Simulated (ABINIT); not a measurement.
# KBr (Pm-3m): changed settings of a GW run in ABINIT, part 2 of 2

Aim: change inputs of a GW run on KBr (Pm-3m) and see what moves.

ABINIT 10.8.3.22 (patched build); LDA and many-body steps on it, plane waves. Known limits of the many-body steps: not at the basis limit; no spin-orbit coupling; coarse k mesh.

So far. Step 2 (Screening, 2×2×2 mesh, 30 bands, screening to 87.1 eV): Local fields lower ε∞ by 15 %. On a Γ-centred mesh this coarse the value itself is usually too large, while a short band sum pulls it down. Step 3 (Base): The gap on the mesh goes from 3.47 eV to 5.73 eV, a correction of +2.26 eV.

## (6) Scissors in G

Level of this step: G0W0 on LDA, plane waves, norm-conserving pseudopotentials (ABINIT).

run.abi

```
acell 3*1.0 Angstrom
rprim 
  4.043499000000 0.000000000000 0.000000000000
  0.000000000000 4.043499000000 0.000000000000
  0.000000000000 0.000000000000 4.043499000000
ntypat 2
znucl 19 35
natom 2
typat 1 2
xred 
  0.000000000000 0.000000000000 0.000000000000
  0.500000000000 0.500000000000 0.500000000000
pp_dirpath "pseudos"
pseudos "K.upf, Br.upf"
ecut 32
ngkpt 2 2 2
nshiftk 1
shiftk 0 0 0
kptopt 1
chksymbreak 0
istwfk *1
occopt 1
irdwfk 1
optdriver 4
nband 30
gwcalctyp 0
ecutsigx 32
symsigma 1
nkptgw 2
kptgw 
  0.5000000000 0.5000000000 0.0000000000
  0.0000000000 0.0000000000 0.0000000000
bdgw 
  6 10
  6 11
ecuteps 3.2
irdscr 1
ppmodel 1
mbpt_sciss 1.0 eV
indata_prefix "in"
outdata_prefix "out"
tmpdata_prefix "tmp"
```

Started as:

```
> abinit run.abi > log
```

The program printed:

```text
.Version 10.8.3.22 of ABINIT. v10.8.2 released Aug 2026.

 Symmetries : space group Pm -3 m (#221); Bravais cP (primitive cubic)
[... echo of the input left out ...]
== DATASET  1 ==================================================================
-   mpi_nproc: 1, omp_nthreads: -1 (-1 if OMP is not activated)

--- !DatasetInfo
iteration_state: {dtset: 1, }
dimensions: {natom: 2, nkpt: 4, mband: 30, nsppol: 1, nspinor: 1, nspden: 1, mpw: 3900, }
cutoff_energies: {ecut:  32.0, pawecutdg:  -1.0, }
electrons: {nelect:   1.60000000E+01, charge:   0.00000000E+00, occopt:   1.00000000E+00, tsmear:   1.00000000E-02, }

 SIGMA: Calculation of the GW corrections

 Based on a program developped by R.W. Godby, V. Olevano, G. Onida, and L. Reining.
 Incorporated in ABINIT by V. Olevano, G.-M. Rignanese, and M. Torrent.
.Using double precision arithmetic ; gwpc =  8

[... cell and pseudopotentials left out ...]
--------------------------------------------------------------------------------

 ==== K-mesh for the wavefunctions ====
 Number of points in the irreducible wedge :     4
[... list of points left out ...]
 Together with 48 symmetry operations and time-reversal symmetry
 yields     8 points in the full Brillouin Zone.

 ==== Q-mesh for screening function ====
 Number of points in the irreducible wedge :     4
[... list of points left out ...]
 Together with 48 symmetry operations and time-reversal symmetry
 yields     8 points in the full Brillouin Zone.

 vcoul_init : cutoff-mode = AUXILIARY_FUNCTION
 q-points for optical limit:   1
     1)      0.000010    0.000020    0.000030
 setmesh: FFT mesh size selected  =    40x   40x   40
          total number of points  =        64000

 Number of electrons calculated from density =   16.0000; Expected =   16.0000
[...]
max omega for Sigma on real axis  [eV]           0.00
 zcut for avoiding poles [eV]                     0.10
 scissor energy [eV]                              1.00

 EPSILON^-1 parameters (SCR file):
 dimension of the eps^-1 matrix on file            123
 dimension of the eps^-1 matrix used               123
 number of plane-waves for wavefunctions          3887
 number of bands                                    30
 number of q-points in IBZ                           4
 number of frequencies                               2
 number of real frequencies                          1
 number of imag frequencies                          1

 matrix elements of self-energy operator (all in [eV])

 Perturbative Calculation

--- !SelfEnergy_ee
iteration_state: {dtset: 1, }
kpoint     : [   0.500,    0.500,    0.000, ]
spin       : 1
KS_gap     :    4.912
QP_gap     :    7.441
Delta_QP_KS:    2.529
data: !SigmaeeData |
     Band     E0 <VxcDFT>   SigX SigC(E0)      Z dSigC/dE  Sig(E)    E-E0       E
        6  -0.485 -11.786 -15.596   2.609   0.794  -0.260 -12.739  -0.953  -1.439
        7  -0.485 -11.786 -15.596   2.609   0.794  -0.260 -12.739  -0.953  -1.439
        8   0.934 -12.877 -16.623   2.815   0.816  -0.225 -13.637  -0.760   0.174
[...]
--- !SelfEnergy_ee
iteration_state: {dtset: 1, }
kpoint     : [   0.000,    0.000,    0.000, ]
spin       : 1
KS_gap     :    3.741
QP_gap     :    6.165
Delta_QP_KS:    2.423
data: !SigmaeeData |
     Band     E0 <VxcDFT>   SigX SigC(E0)      Z dSigC/dE  Sig(E)    E-E0       E
[...]
10   6.528  -8.328  -3.363  -2.738   0.852  -0.174  -6.283   2.046   8.573
       11   6.528  -8.328  -3.363  -2.738   0.852  -0.174  -6.283   2.046   8.573

== END DATASET(S) ==============================================================
================================================================================

 -outvars: echo values of variables after computation  --------
           etotal      0.0000000000E+00
            nband          30
             nkpt           4
          spgroup         221
 [... the other variables as echoed above ...]

 Calculation completed.
```

It took 3 s on 1 MPI rank of Arm Neoverse V2, shared host; peak memory 0.14 GiB.

This step gave:

```
G0W0 gap on the points computed              : 5.851 eV
starting gap on the mesh                     : 3.473 eV
k of the valence top                         : 0.5, 0.5, 0
k of the conduction bottom                   : 0, 0, 0
Z at the valence top                         : 0.816
Z at the conduction bottom                   : 0.851
least direct G0W0 gap on the computed points : 6.165 eV
```

## (7) Broadening of the poles

Edit run.abi of step 6 so:

```diff
@@ -38,3 +38,3 @@
 ppmodel 1
-mbpt_sciss 1.0 eV
+zcut 0.01 eV
 indata_prefix "in"
```

Started as:

```
> abinit run.abi > log
```

The program printed:

```text
.Version 10.8.3.22 of ABINIT. v10.8.2 released Aug 2026.

 Symmetries : space group Pm -3 m (#221); Bravais cP (primitive cubic)
[... echo of the input left out ...]
== DATASET  1 ==================================================================
-   mpi_nproc: 1, omp_nthreads: -1 (-1 if OMP is not activated)

--- !DatasetInfo
iteration_state: {dtset: 1, }
dimensions: {natom: 2, nkpt: 4, mband: 30, nsppol: 1, nspinor: 1, nspden: 1, mpw: 3900, }
cutoff_energies: {ecut:  32.0, pawecutdg:  -1.0, }
[...]
Band     E0 <VxcDFT>   SigX SigC(E0)      Z dSigC/dE  Sig(E)    E-E0       E
[...]
10   6.528  -8.328  -3.363  -2.726   0.851  -0.174  -6.422   1.906   8.434
       11   6.528  -8.328  -3.363  -2.726   0.851  -0.174  -6.422   1.906   8.434

== END DATASET(S) ==============================================================
================================================================================

 -outvars: echo values of variables after computation  --------
           etotal      0.0000000000E+00
            nband          30
             nkpt           4
          spgroup         221
 [... the other variables as echoed above ...]

 Calculation completed.
```

Run time: 2.9 s. Hardware: 1 MPI rank; peak memory 0.14 GiB.

This step gave:

| Item | Value |
| --- | --- |
| G0W0 gap on the points computed | 5.734 eV |
| starting gap on the mesh | 3.473 eV |
| k of the valence top | 0.5, 0.5, 0 |
| k of the conduction bottom | 0, 0, 0 |
| least direct G0W0 gap on the computed points | 6.048 eV |

Against G0W0 in ABINIT (2×2×2 mesh, 30 bands, screening to 87.1 eV, Godby-Needs plasmon pole), the gap moves by +0.000 eV.

## (8) Point off the mesh

Edit run.abi of step 7 so:

```diff
@@ -28,9 +28,7 @@
 symsigma 1
-nkptgw 2
+nkptgw 1
 kptgw 
-  0.5000000000 0.5000000000 0.0000000000
-  0.0000000000 0.0000000000 0.0000000000
+  0.137 0.291 0
 bdgw 
-  6 10
-  6 11
+  8 9
 ecuteps 3.2
@@ -38,3 +36,2 @@
 ppmodel 1
-zcut 0.01 eV
 indata_prefix "in"
```

Started as:

```
> abinit run.abi > log
```

The program printed:

```text
.Version 10.8.3.22 of ABINIT. v10.8.2 released Aug 2026.

 Symmetries : space group Pm -3 m (#221); Bravais cP (primitive cubic)
================================================================================
 Values of the parameters that define the memory need of the present run
     intxc =       0    ionmov =       0      iscf =       7    lmnmax =       6
     lnmax =       6     mgfft =      40  mpssoang =       3    mqgrid =    3001
     natom =       2  nloc_mem =       1    nspden =       1   nspinor =       1
    nsppol =       1      nsym =      48    n1xccc =    2501    ntypat =       2
    occopt =       1   xclevel =       1
-    mband =          30        mffmem =           1         mkmem =           4
       mpw =        3900          nfft =       64000          nkpt =           4
================================================================================
  Rough estimation (10% accuracy) of disk space for files :
================================================================================

--------------------------------------------------------------------------------
------------- Echo of variables that govern the present computation ------------
--------------------------------------------------------------------------------
 -outvars: echo values of preprocessed input variables --------
            acell      1.8897261259E+00  1.8897261259E+00  1.8897261259E+00 Bohr

             bdgw           8       9
      chksymbreak           0
             ecut      3.20000000E+01 Hartree
          ecuteps      3.20000000E+00 Hartree
         ecutsigx      3.20000000E+01 Hartree
          ecutwfn      3.20000000E+01 Hartree
-          fftalg         112
           irdscr           1
           irdwfk           1

              ixc       -1012
[...]
R(3)=  0.0000000  0.0000000  7.6411057  G(3)=  0.0000000  0.0000000  0.1308711
 Unit cell volume ucvol=  4.4613739E+02 bohr^3
 Angles (23,13,12)=  9.00000000E+01  9.00000000E+01  9.00000000E+01 degrees

--- Pseudopotential description ------------------------------------------------
- K Generated using ONCVPSP code by D. R. Hamann
- 19.00000   9.00000  180309                  znucl, zion, pspdat
12 -1012 2 -1 2170                            pspcod,pspxc,lmax,lloc,mmax
     nproj     2     2     2
  pspatm : epsatm=    8.21740868
         --- l  ekb(1:nproj) -->
[...]
pspatm: atomic psp has been read  and splines computed

- Br Generated using ONCVPSP code by D. R. Hamann
- 35.00000   7.00000  180309                  znucl, zion, pspdat
12 -1012 2 -1 1084                            pspcod,pspxc,lmax,lloc,mmax
     nproj     2     2     2
  pspatm : epsatm=   10.24179696
         --- l  ekb(1:nproj) -->
[...]
1    5.485988    0.898697
             2    2.423121    0.400160
 pspatm: atomic psp has been read  and splines computed

   2.95347290E+02                                ecore*ucvol(ha*bohr**3)
--------------------------------------------------------------------------------

 ==== K-mesh for the wavefunctions ====
 Number of points in the irreducible wedge :     4
 Reduced coordinates and weights :

     1)     0.00000000E+00  0.00000000E+00  0.00000000E+00       0.12500
     2)     5.00000000E-01  0.00000000E+00  0.00000000E+00       0.37500
     3)     5.00000000E-01  5.00000000E-01  0.00000000E+00       0.37500
     4)     5.00000000E-01  5.00000000E-01  5.00000000E-01       0.12500

 Together with 48 symmetry operations and time-reversal symmetry
 yields     8 points in the full Brillouin Zone.

--- !ERROR
message: |
    k-point [ 1.3700E-01,  2.9100E-01,  0.0000E+00]  not in the list of k points treated in the preparatory SCF run.
     Change kptgw, or shiftk of previous run.

--- from the log ---
k-point [ 1.3700E-01,  2.9100E-01,  0.0000E+00]  not in the list of k points treated in the preparatory SCF run.
     Change kptgw, or shiftk of previous run.
```

Elapsed: 1.2 s, on 1 MPI rank; peak memory 0.05 GiB.

The run stopped with an error after 1.2 s.

The program's words: k-point [ 1.3700E-01,  2.9100E-01,  0.0000E+00]  not in the list of k points treated in the preparatory SCF run. Change kptgw, or shiftk of previous run.

The fault put into this input: point off the mesh.

## (9) More bands than the file holds

Edit run.abi of step 8 so:

```diff
@@ -24,3 +24,3 @@
 optdriver 4
-nband 30
+nband 90
 gwcalctyp 0
@@ -28,7 +28,9 @@
 symsigma 1
-nkptgw 1
+nkptgw 2
 kptgw 
-  0.137 0.291 0
+  0.5000000000 0.5000000000 0.0000000000
+  0.0000000000 0.0000000000 0.0000000000
 bdgw 
-  8 9
+  6 10
+  6 11
 ecuteps 3.2
```

Started as:

```
> abinit run.abi > log
```

The program printed:

```text
.Version 10.8.3.22 of ABINIT. v10.8.2 released Aug 2026.

 Symmetries : space group Pm -3 m (#221); Bravais cP (primitive cubic)
================================================================================
 Values of the parameters that define the memory need of the present run
     intxc =       0    ionmov =       0      iscf =       7    lmnmax =       6
     lnmax =       6     mgfft =      40  mpssoang =       3    mqgrid =    3001
     natom =       2  nloc_mem =       1    nspden =       1   nspinor =       1
    nsppol =       1      nsym =      48    n1xccc =    2501    ntypat =       2
    occopt =       1   xclevel =       1
-    mband =          90        mffmem =           1         mkmem =           4
       mpw =        3900          nfft =       64000          nkpt =           4
================================================================================
  Rough estimation (10% accuracy) of disk space for files :
================================================================================

--------------------------------------------------------------------------------
------------- Echo of variables that govern the present computation ------------
--------------------------------------------------------------------------------
 -outvars: echo values of preprocessed input variables --------
            acell      1.8897261259E+00  1.8897261259E+00  1.8897261259E+00 Bohr

             bdgw           6      10       6      11
      chksymbreak           0
             ecut      3.20000000E+01 Hartree
          ecuteps      3.20000000E+00 Hartree
         ecutsigx      3.20000000E+01 Hartree
          ecutwfn      3.20000000E+01 Hartree
-          fftalg         112
           irdscr           1
           irdwfk           1

[...]
cutoff_energies: {ecut:  32.0, pawecutdg:  -1.0, }
electrons: {nelect:   1.60000000E+01, charge:   0.00000000E+00, occopt:   1.00000000E+00, tsmear:   1.00000000E-02, }

 SIGMA: Calculation of the GW corrections

 Based on a program developped by R.W. Godby, V. Olevano, G. Onida, and L. Reining.
 Incorporated in ABINIT by V. Olevano, G.-M. Rignanese, and M. Torrent.
.Using double precision arithmetic ; gwpc =  8

 Real(R)+Recip(G) space primitive vectors, cartesian coordinates (Bohr,Bohr^-1):
 R(1)=  7.6411057  0.0000000  0.0000000  G(1)=  0.1308711  0.0000000  0.0000000
 R(2)=  0.0000000  7.6411057  0.0000000  G(2)=  0.0000000  0.1308711  0.0000000
 R(3)=  0.0000000  0.0000000  7.6411057  G(3)=  0.0000000  0.0000000  0.1308711
 Unit cell volume ucvol=  4.4613739E+02 bohr^3
 Angles (23,13,12)=  9.00000000E+01  9.00000000E+01  9.00000000E+01 degrees

--- Pseudopotential description ------------------------------------------------
- K Generated using ONCVPSP code by D. R. Hamann
- 19.00000   9.00000  180309                  znucl, zion, pspdat
12 -1012 2 -1 2170                            pspcod,pspxc,lmax,lloc,mmax
     nproj     2     2     2
  pspatm : epsatm=    8.21740868
         --- l  ekb(1:nproj) -->
[...]
pspatm: atomic psp has been read  and splines computed

- Br Generated using ONCVPSP code by D. R. Hamann
- 35.00000   7.00000  180309                  znucl, zion, pspdat
12 -1012 2 -1 1084                            pspcod,pspxc,lmax,lloc,mmax
     nproj     2     2     2
  pspatm : epsatm=   10.24179696
         --- l  ekb(1:nproj) -->
[...]
1    5.485988    0.898697
             2    2.423121    0.400160
 pspatm: atomic psp has been read  and splines computed

   2.95347290E+02                                ecore*ucvol(ha*bohr**3)
--------------------------------------------------------------------------------

--- !ERROR
message: |
    Number of bands stored WFK file is less than required.
    WFK mband: 34, self-energy nband: 90

--- from the log ---
Number of bands stored WFK file is less than required.
    WFK mband: 34, self-energy nband: 90
```

Wall time 1.2 s (1 MPI rank); peak memory 0.05 GiB.

The run stopped with an error after 1.2 s.

The program's words: Number of bands stored WFK file is less than required. WFK mband: 34, self-energy nband: 90

The fault put into this input: more bands than the file holds.

## (10) The runs together

Times are wall times on 1 MPI rank of Arm Neoverse V2, shared host, good to a factor of about two. A run's time includes the screening step that it read.

| run | mesh | bands | screening cutoff (eV) | DFT gap (eV) | gap on the mesh (eV) | direct (eV) | ε∞ used | time |
| --- | --- | --- | --- | --- | --- | --- | --- | --- |
| base | 2×2×2 | 30 | 87.1 | 3.473 | 5.734 | 6.048 | 3.60 | 5.7 s |
| fewer bands in the self-energy | 2×2×2 | 14 | 87.1 | 3.473 | 5.566 | 5.871 | 3.60 | 5.1 s |
| smaller part of the screening matrix | 2×2×2 | 30 | 43.5 | 3.473 | 5.740 | 6.061 | 3.60 | 4.8 s |
| scissors in G | 2×2×2 | 30 | 87.1 | 3.473 | 5.851 | 6.165 | 3.60 | 5.7 s |
| broadening of the poles | 2×2×2 | 30 | 87.1 | 3.473 | 5.734 | 6.048 | 3.60 | 5.7 s |

## (11) Outcome

```
base                                 : 5.734 eV
fewer bands in the self-energy       : 5.566 eV
smaller part of the screening matrix : 5.740 eV
scissors in G                        : 5.851 eV
broadening of the poles              : 5.734 eV
known limits                         : not at the basis limit; no spin-orbit coupling; coarse k mesh
```

**Reading.** Fewer bands in the self-energy: −0.168 eV against base (keys changed: nband). Smaller part of the screening matrix: +0.006 eV against base (keys changed: ecuteps). Scissors in G: +0.117 eV against base (keys changed: mbpt_sciss). Broadening of the poles: no change against base (keys changed: zcut). Bands and cutoff are finite, so the gap is not at the basis limit. The miss can reach some tenths of an eV and take either sign; the mesh is an error of its own. In the G0W0 runs levels were corrected at 2 k points alone, so a gap called «on the mesh» is the least over those, and an edge elsewhere would be missed. The 2×2×2 mesh is coarse for this cell, which bears on the long-range parts of exchange and screening. The many-body steps are scalar-relativistic: spin-orbit coupling is not in them.

[Paths, hosts, dates, memory and timing lines, banners, echoed tables and standing remarks are left out of the program output.]

[Logs are printed without paths, hosts, clocks, repeated set-up lines and the standing remarks that a program may print on its own settings, such as how far it seeks lower states.]

[Runs of the session that timed out or met a known fault of the program may be left out.]

[Hosts, paths, dates, database ids (printed as entryN), source tags and the programs' standing remarks are cut or masked in the printed files.]

[G0W0 gaps are taken among the corrected bands and points alone; a level outside them can change the order at an edge.]

[Where the unnamed code stands beside ABINIT at settings called matched, ABINIT's density can come from a denser mesh and the files from another edition; pairs whose starting gaps differed by over 0.03 eV were left out, so agreement reads better than it is.]
